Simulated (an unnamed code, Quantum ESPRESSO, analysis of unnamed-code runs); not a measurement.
# Barriers of 4 defect hops in Al₂ZnS₄ (Fd-3m)

Aim: rank jumps of point defects in Al₂ZnS₄ (Fd-3m) by their barriers, and see how firm the order is.

Plane-wave DFT (PBEsol) in the unnamed code. For each hop both ends were relaxed and joined by a climbing-image band in a supercell, at fixed charge and with no image-charge correction. Cells with an odd electron count are spin-polarised. Left out are bands with an unsampled step, a second maximum, a lower structure on the way or a barrier under 0.03 eV, hosts that distort, and hops whose barrier moves by over a quarter on a mesh of more points; some further systems are held out of this collection. These are calculated values, not measurements.

## Step 1: The hops

A hop between unlike places has two barriers. The larger one, the climb from the lower place, is used for the ranking. Forward is the direction in which the atom was set to move. A move is called local where the atom goes under 2 Å and keeps its one covalent partner, or under 1.7 Å into a vacancy: alone, such a move is unlikely to carry an atom through the crystal.

```
            hop  charge  kind  largest displacement of an atom (Å)  forward (eV)  backward (eV)  host atoms                k-points  core time
       V_Zn hop       0  jump                                 4.25          0.68           0.68          56  one point at (¼, ¼, ¼)     50 min
       V_Zn hop      −2  jump                                 4.24          0.73           0.73          56  one point at (¼, ¼, ¼)     40 min
V_S hop, path a      +2  jump                                 3.44          1.45           1.45          56  one point at (¼, ¼, ¼)     64 min
V_S hop, path b      +2  jump                                 3.13          2.12           2.12          56  one point at (¼, ¼, ¼)      2.5 h
```

## Step 2: The surroundings of the moving atom

For the atom that moves farthest (on an interstitialcy path it can be the one pushed off its site), the atoms within 15 % of the nearest distance describe the place that it leaves and the one that it passes.

```csv
hop,charge,at the start,at the top,larger barrier (eV)
V_Zn hop,0,4 S at 2.30 to 2.35 Å,3 S at 2.34 Å,0.68
V_Zn hop,−2,4 S at 2.31 to 2.35 Å,3 S at 2.36 Å,0.73
"V_S hop, path a",+2,1 Zn at 2.31 Å and 3 Al at 2.38 to 2.42 Å,1 Al at 2.25 Å and 2 Zn at 2.45 Å,1.45
"V_S hop, path b",+2,1 Zn at 2.37 Å and 3 Al at 2.37 to 2.43 Å,2 Al at 2.19 Å,2.12
```

## Step 3: Checks on the paths found

Single points at start, top and end test the sampling and the functional without new bands. The modes of the moving atom, with the host held, give a rough attempt frequency.

Forward barriers in eV:

```
            hop  charge  band  mesh of more points  HSE06   LDA  attempt frequency (THz)
       V_Zn hop       0  0.68                 0.76      -  0.73                        -
       V_Zn hop      −2  0.73                 0.76      -  0.80                        -
V_S hop, path a      +2  1.45                 1.48   1.47     -                        -
V_S hop, path b      +2  2.12                 2.07   2.30     -                      7.0
```

## Step 4: Summary of results

| Item | Value |
| --- | --- |
| larger barrier, V_Zn hop, charge 0 | 0.68 eV |
| larger barrier, V_Zn hop, charge minus 2 | 0.73 eV |
| larger barrier, V_S hop, path a, charge plus 2 | 1.45 eV |
| larger barrier, V_S hop, path b, charge plus 2 | 2.12 eV |

Of the jumps kept, the larger barrier is lowest for V_Zn hop at charge 0 (0.68 eV) and highest for V_S hop, path b at charge +2 (2.12 eV). By element, the lowest of these is 0.68 eV for Zn and 1.45 eV for S. With an assumed prefactor of 1e13 per second, one uphill hop a second along one path needs about 260 K for V_Zn hop (0) and 820 K for V_S hop, path b (+2). Where one path was run at two charges, the barriers lie within 0.1 eV. Whether the added carriers are bound to the defect, and whether each charge is stable, wasn't tested. On the 4 checked, the second mesh moves a barrier by up to 0.08 eV, so hops closer than that aren't ranked. For bands at (¼, ¼, ¼) the second mesh holds only that point and its sign variants, which is a weak test. HSE06 changes 2 forward barriers by 0.02 to 0.18 eV. LDA changes 2 forward barriers by 0.05 to 0.07 eV. These are barriers of single jumps: diffusion also needs the defects, whose formation energies aren't counted here, and a chain of jumps that crosses the crystal. Other paths weren't searched, and for 1 of the 4 hops the top wasn't tested as a first-order saddle. Periodic copies stand 10.0 Å apart or more.

Measured cost of this study's runs, whether or not they are used above, on shared hosts:

| program | run | level | formula | atoms | charge | k-mesh | cutoff | hardware | runs | wall time |
| --- | --- | --- | --- | --- | --- | --- | --- | --- | --- | --- |
| unnamed code | cell relaxation | PBEsol | Al2ZnS4 | 14 | 0 | 5×5×5 | 420 eV | 4 threads of AMD EPYC 7R43 (Zen 3) | 1 | 15 s |
| unnamed code | relaxation of atoms | PBEsol | Al16Zn8S31 | 55 | +2 | 1×1×1 | 420 eV | 4 threads of AMD EPYC 7R43 (Zen 3) | 2 | 96 to 98 s each |
| unnamed code | nudged elastic band | PBEsol | Al16Zn8S31 | 55 | +2 | 1×1×1 | 420 eV | 4 threads of AMD EPYC 7R43 (Zen 3) | 1 | 13 min |
| unnamed code | SCF | PBEsol | Al16Zn8S31 | 55 | +2 | 1×1×1 to 2×2×2 | 420 eV | 4 threads of AMD EPYC 7R43 (Zen 3) | 4 | 27 to 68 s each |
| unnamed code | SCF | HSE06 | Al16Zn8S31 | 55 | +2 | 1×1×1 | 420 eV | 4 threads of AMD EPYC 7R43 (Zen 3) | 3 | 4.4 to 5.8 min each |
| unnamed code | cell relaxation | PBEsol | Al2ZnS4 | 14 | 0 | 5×5×5 | 420 eV | 4 threads of Arm Neoverse V1 | 1 | 11 s |
| unnamed code | relaxation of atoms | PBEsol | Al16Zn7S32 | 55 | -2 to 0 | 1×1×1 | 420 eV | 4 threads of Arm Neoverse V1 | 4 | 38 to 64 s each |
| unnamed code | nudged elastic band | PBEsol | Al16Zn7S32 | 55 | -2 to 0 | 1×1×1 | 420 eV | 4 threads of Arm Neoverse V1 | 2 | 8.7 to 9.7 min each |
| unnamed code | SCF | PBEsol | Al16Zn7S32 | 55 | -2 to 0 | 1×1×1 to 2×2×2 | 420 eV | 4 threads of Arm Neoverse V1 | 7 | 19 to 45 s each |
| unnamed code | SCF | LDA | Al16Zn7S32 | 55 | -2 to 0 | 1×1×1 | 420 eV | 4 threads of Arm Neoverse V1 | 6 | 11 to 16 s each |
| unnamed code | saddle search | PBEsol | Al16Zn7S32 | 55 | -2 to 0 | 1×1×1 | 420 eV | 4 threads of Arm Neoverse V1 | 2 | 3.1 to 3.3 min each |
| unnamed code | phonons of some atoms | PBEsol | Al16Zn7S32 | 55 | -2 to 0 | 1×1×1 | 420 eV | 4 threads of Arm Neoverse V1 | 4 | 79 s to 3.4 min each |
| unnamed code | relaxation of atoms | PBEsol | Al16Zn8S31 | 55 | +2 | 1×1×1 | 420 eV | 16 threads of Arm Neoverse N1 | 2 | 29 to 33 s each |
| unnamed code | nudged elastic band | PBEsol | Al16Zn8S31 | 55 | +2 | 1×1×1 | 420 eV | 16 threads of Arm Neoverse N1 | 1 | 8.2 min |
| unnamed code | SCF | PBEsol | Al16Zn8S31 | 55 | +2 | 2×2×2 | 420 eV | 16 threads of Arm Neoverse N1 | 3 | 17 to 21 s each |
| unnamed code | SCF | HSE06 | Al16Zn8S31 | 55 | +2 | 1×1×1 | 420 eV | 16 threads of Arm Neoverse N1 | 3 | 1.9 to 2.3 min each |
| unnamed code | saddle search | PBEsol | Al16Zn8S31 | 55 | +2 | 1×1×1 | 420 eV | 16 threads of Arm Neoverse N1 | 1 | 3.2 min |
| unnamed code | phonons of some atoms | PBEsol | Al16Zn8S31 | 55 | +2 | 1×1×1 | 420 eV | 16 threads of Arm Neoverse N1 | 2 | 45 s each |

[Logs are printed without paths, hosts, clocks, repeated set-up lines and the standing remarks that a program may print on its own settings, such as how far it seeks lower states.]

[Hosts, paths, dates, database ids (printed as entryN), source tags and the programs' standing remarks are cut or masked in the printed files.]

[This study's Quantum ESPRESSO runs used version 7.5.]
